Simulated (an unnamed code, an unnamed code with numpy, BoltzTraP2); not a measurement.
# Band extrema and thermoelectric coefficients of CdTe, part 3 of 3

Wanted: the gap, valleys, effective masses and constant-relaxation-time transport of CdTe.

unnamed code; DFT PBEsol, scalar-relativistic, plane waves, PAW.

So far, gap on the ground-state mesh (eV): step 2 (a first look on a coarse mesh) 0.755; step 3 (k-mesh 8×8×8, smearing width 0.02 eV) 0.757; step 5 (k-mesh 8×8×8, smearing width 0.01 eV, other band count) 0.757. Also electron density-of-states mass at 300 K (m_e): step 6 (transport from the interpolated bands) 0.0716.

The database entry behind the starting cell differs from later determinations by our own check (an axis about 1.1 % short against later determinations), so it need not match the best structure at ambient conditions.

## Step 7: BoltzTraP2

A public code on the same bands checks the own sums.

This step: DFT PBEsol, scalar-relativistic, plane waves, PAW; rigid bands, constant relaxation time (BoltzTraP2 26.3.1).

Command:

```sh
$ btp2 -vv -n 4 interpolate -m 5 -e -0.2 -E 0.2 boltztrap.boltztrap
$ btp2 -vv -n 4 integrate interpolation.bt2 300:801:250
```

Numbers of over 12 decimals in the logs are rounded to 6 here.

What it wrote:

```text
[... loader messages cut ...]
INFO    │ successfully loaded a VASP calculation
INFO    │ Fermi energy: 0.300468
INFO    │ Number of independent second-order linear response tensors: 1
INFO    │ Nvalence (before BANDANA) = 36.0
INFO    │ BANDANA output
INFO    │ 15 0.115399 0.286551 True
INFO    │ 16 0.183822 0.286551 True
INFO    │ 17 0.199882 0.286551 True
INFO    │ 18 0.314380 0.442424 True
INFO    │ 19 0.382123 0.477110 True
INFO    │ 20 0.453525 0.612744 True
INFO    │ 21 0.453525 0.626419 True
INFO    │ Nvalence (after BANDANA chops off low and high lying bands) = 6.0
INFO    │ there are 195 irreducible k points in the input
INFO    │ 975 irreducible k points have been requested
INFO    │ 48 unique rotations
INFO    │ 46800 total k points in the sphere
INFO    │ 1174 irreducible k points have been generated
INFO    │ the interpolation took 0.326 s
INFO    │ about to save the results to <dir>
INFO    │ saving the results took 0.0771 s
INFO    │ successfully loaded a BT2 calculation
INFO    │ Fermi energy: 0.300468
INFO    │ sucessfully loaded interpolation.bt2
INFO    │ rebuilding the bands took 0.635 s
INFO    │ computing the DOS took 0.394 s
INFO    │ smoothing the DOS took 0.000548 s
INFO    │ Temperatures: [300. 550. 800.]
INFO    │ Fermi level from DFT: 0.300468
INFO    │ Refined Fermi level: 0.300515
INFO    │ Intrinsic chemical potential for each T: [0.30051474 0.30051474 0.30611043]
INFO    │ Chemical potentials: [0.1390132  0.13948821 0.13996321 0.14043822 0.14091322 0.14138823
INFO    │  ...
INFO    │ computing the FD moments took 0.338 s
INFO    │ trace output file: interpolation.trace
INFO    │ conductivity/seebeck output file: interpolation.condtens
INFO    │ Hall coefficient output file: interpolation.halltens
INFO    │ JSON output file: interpolation.btj
```

Wall time 5.2 s (4 threads of Intel Xeon Platinum 8559C (Emerald Rapids), shared host); peak memory 0.5 GiB.

Resolved: 1.6 or more steps of the interpolation mesh to the thermal or Fermi wavevector, and some 400 points in the thermal shell; interpolated between the rows of .condtens and .halltens to the stated doping; x, y and z agree. Transport, by row:

| T (K) | doping (cm^-3, + holes) | mu - E_VBM (eV) | S x (uV/K) | sigma/tau x (1/(Ω m s)) | kappa_e/tau x (W/(m K s)) | R_H xyz, B along z (cm³/C) | resolved by the mesh |
| --- | --- | --- | --- | --- | --- | --- | --- |
| 300 | -1.00e21 | 1.949 | -34.3 | 8.98e19 | 5.55e14 | -0.00439 | yes |
| 300 | -3.00e20 | 1.711 | -2.6 | 2.96e19 | 2.02e14 | -0.017 | no |
| 300 | -1.00e20 | 1.388 | -31.7 | 1.44e19 | 9.80e13 | -0.0607 | no |
| 300 | -3.00e19 | 1.116 | -9.5 | 6.51e18 | 4.58e13 | -0.21 | no |
| 300 | -1.00e19 | 0.9549 | -33.4 | 3.22e18 | 1.56e13 | -0.553 | no |
| 300 | -1.00e18 | 0.7937 | -156.9 | 4.06e17 | 1.77e12 | -5.54 | no |
| 300 | 1.00e18 | 0.0976 | 562.6 | 5.24e16 | 2.84e11 | 6.7 | yes |
| 300 | 1.00e19 | 0.0363 | 365.4 | 5.28e17 | 2.85e12 | 0.676 | yes |
| 300 | 3.00e19 | 0.0042 | 272.8 | 1.61e18 | 8.62e12 | 0.229 | yes |
| 300 | 1.00e20 | -0.039 | 173.5 | 5.52e18 | 3.01e13 | 0.0708 | no |
| 300 | 3.00e20 | -0.0991 | 94.4 | 1.62e19 | 1.04e14 | 0.0211 | no |
| 300 | 1.00e21 | -0.2247 | 44.4 | 5.14e19 | 3.43e14 | 0.0061 | yes |
| 550 | -1.00e21 | 1.94 | -62.2 | 8.36e19 | 1.08e15 | -0.0047 | yes |
| 550 | -3.00e20 | 1.694 | -40.2 | 2.85e19 | 4.55e14 | -0.0179 | yes |
| 550 | -1.00e20 | 1.379 | -33.8 | 1.40e19 | 1.87e14 | -0.062 | no |
| 550 | -3.00e19 | 1.11 | -49.7 | 6.30e18 | 8.01e13 | -0.211 | no |
| 550 | -1.00e19 | 0.9439 | -86.7 | 2.74e18 | 3.13e13 | -0.626 | no |
| 550 | -1.00e18 | 0.7558 | -240.6 | 3.31e17 | 3.36e12 | -6.26 | no |
| 550 | 1.00e18 | 0.2257 | 632 | 5.34e16 | 5.23e11 | 6.59 | yes |
| 550 | 1.00e19 | 0.1153 | 434.2 | 5.34e17 | 5.16e12 | 0.66 | yes |
| 550 | 3.00e19 | 0.0607 | 340.2 | 1.60e18 | 1.56e13 | 0.22 | yes |
| 550 | 1.00e20 | -0.0054 | 239.2 | 5.35e18 | 5.36e13 | 0.0653 | yes |
| 550 | 3.00e20 | -0.0821 | 154 | 1.58e19 | 1.71e14 | 0.0208 | yes |
| 550 | 1.00e21 | -0.2169 | 81.4 | 4.97e19 | 5.97e14 | 0.00581 | yes |
| 800 | -1.00e21 | 1.926 | -81.6 | 8.19e19 | 1.54e15 | -0.00472 | yes |
| 800 | -3.00e20 | 1.668 | -65.9 | 2.87e19 | 7.39e14 | -0.0182 | yes |
| 800 | -1.00e20 | 1.367 | -49.3 | 1.38e19 | 2.79e14 | -0.0626 | yes |
| 800 | -3.00e19 | 1.095 | -76.4 | 6.06e18 | 1.09e14 | -0.215 | no |
| 800 | -1.00e19 | 0.9231 | -126.1 | 2.54e18 | 4.13e13 | -0.644 | no |
| 800 | -1.00e18 | 0.7029 | -291.2 | 3.00e17 | 4.99e12 | -6.35 | no |
| 800 | 1.00e18 | 0.369 | 609.7 | 5.54e16 | 4.70e12 | 3.9 | yes |
| 800 | 1.00e19 | 0.21 | 479.7 | 5.22e17 | 7.86e12 | 0.628 | yes |
| 800 | 3.00e19 | 0.1321 | 386.3 | 1.56e18 | 2.26e13 | 0.21 | yes |
| 800 | 1.00e20 | 0.0418 | 284.7 | 5.19e18 | 7.59e13 | 0.0624 | yes |
| 800 | 3.00e20 | -0.0544 | 196.4 | 1.54e19 | 2.35e14 | 0.0202 | yes |
| 800 | 1.00e21 | -0.2034 | 114 | 4.87e19 | 8.20e14 | 0.00565 | yes |

Where its mesh resolves the carriers it lies within 4 µV/K of the own sums, in the mean over directions.

## Step 8: Transport again, with the gap or the interpolation changed, star functions 1247, stars per point 5

A gap that is too small overstates the minority carriers when hot, so the conduction bands are shifted up rigidly.

This step: DFT PBEsol, scalar-relativistic, plane waves, PAW (unnamed code with numpy post-processing).

Numbers from this step:

- gap used: 1.45 eV

Mean of the diagonal. Table of Seebeck coefficient by n-type doping:

```csv
n-type doping (cm^-3),300 K (μV/K),600 K (μV/K),900 K (μV/K)
1.0e17,-,-445,-505
1.0e18,-,-253,-311
3.0e18,-,-,-223
1.0e19,-,-98.6,-141
3.0e19,-28.1,-57.6,-86.8
1.0e20,-17.5,-35.5,-57.1
3.0e20,-17.1,-46,-
1.0e21,-37.6,-,-
```

Mean of the diagonal. The Seebeck coefficient by p-type doping:

```
p-type doping (cm^-3)  300 K (μV/K)  600 K (μV/K)  900 K (μV/K)
               1.0e17           759           841           885
               1.0e18           560           642           694
               3.0e18           466           548           599
               1.0e19           363           444           496
               3.0e19           271           350           402
               1.0e20           174           250           300
               3.0e20          95.6           163           211
               1.0e21          46.4          89.2           126
```

Settings: bands on 18×18×18 points, 1247 star functions (5 a point), sums on 108×108×108; conduction bands shifted by 0.69 eV, to a gap of 1.45 eV (a typed value near the measured gaps).

For p-type 1e18 cm⁻³ at 900 K the Seebeck coefficient goes from 451 to 694 µV/K.

## Step 9: Transport again, with the gap or the interpolation changed, star functions 2855, stars per point 12

Another number of star functions tests whether the interpolation has settled.

Numbers from this step:

| Quantity | Value |
| --- | --- |
| electron density-of-states mass at 300 K | 0.0701 m_e, all valleys; rough where light |
| gap used | 0.7573 eV |

Mean of the diagonal. The Seebeck coefficient by n-type doping:

| n-type doping (cm^-3) | 300 K (μV/K) | 600 K (μV/K) | 900 K (μV/K) |
| --- | --- | --- | --- |
| 1.0e17 | - | -442 | -296 |
| 1.0e18 | - | -253 | -299 |
| 3.0e18 | - | -171 | -222 |
| 1.0e19 | -51.4 | -98.9 | -141 |
| 3.0e19 | -28.1 | -57.5 | -87 |
| 1.0e20 | -17 | -35.4 | -57.1 |
| 3.0e20 | -17.5 | -46 | - |
| 1.0e21 | -37.6 | - | - |

The hot, lightly doped rows show conduction by both carriers. Its onset is set by the gap, which a semilocal level does not get right.

Settings: bands on 18×18×18 points, 2855 star functions (12 a point), sums on 120×120×120; no shift of the gap.

For p-type 1e18 cm⁻³ at 900 K the Seebeck coefficient goes from 451 to 452 µV/K.

## Step 10: Summary of results

```yaml
gap: 0.757 eV, direct
valence_band_maximum: Γ
conduction_band_minimum: Γ
electron_masses_m: 0.0611, 0.0611, 0.0611
hole_masses_along_100_from_the_top_branch_down_m: 0.481, 0.481, 0.0621
hole_masses_along_111_from_the_top_branch_down_m: 1.05, 1.05, 0.0545
seebeck_coefficient_at_300_k_p_type_1e19_cm_minus3_x_y_z: 363, 363, 363 µV/K
```

**Reading.** CdTe has a direct gap of 0.76 eV at this level, from Γ to Γ, with conductivity masses of 0.061 mₑ (from the curvature) for electrons and 0.54 mₑ (thermal average) for holes. The conduction valley is nearly isotropic. It turns non-parabolic quickly (1.4 per eV), so the mass rises with filling. The valence top is 3-fold degenerate, so holes have several branches whose masses depend on direction. Spin–orbit coupling, left out here, would split a branch off, which lowers the hole density of states and the p-type Seebeck coefficient. At 1e20 cm⁻³ and 300 K the power factor over τ is larger for holes, by a factor of 38; equal relaxation times are assumed, which favours heavy bands. At low doping and high temperature, carriers excited across this gap cut the Seebeck coefficient and raise the Lorenz number. BoltzTraP2 and the finer own interpolation differ by 2 µV/K in the median over 5 shared points, 3 at most. In a two-band k·p picture mₑ/m* = 1 + E_P/E_g, which gives a Kane energy of 12 eV: the mass scales with the gap, so a level that opens the gap makes the electrons heavier. Between 1e17 and 1e18 cm⁻³ the Seebeck coefficient of holes falls by 198 µV/K, the (k/e) ln 10 = 198 µV/K a decade of a non-degenerate gas. The Lorenz number goes from 1.83 there (1.86 for one parabolic band at constant τ) to 2.35 at 1e21 cm⁻³, near the degenerate limit of 2.44, in 1e-8 V²/K². Semilocal functionals usually give gaps that are too small, and light masses that are too light along with them. Spin–orbit coupling is left out, which can shift and split bands of the heavier elements. The cell is held at the given size, where this functional leaves a pressure of 1.7 GPa; gaps, masses and elastic constants belong to that cell.

[Launcher and loader lines and one remark on files are left out of these logs.]

[Logs are printed without paths, hosts, clocks, repeated set-up lines and the standing remarks that a program may print on its own settings, such as how far it seeks lower states.]

[Hosts, paths, dates, database ids (printed as entryN), source tags and the programs' standing remarks are cut or masked in the printed files.]
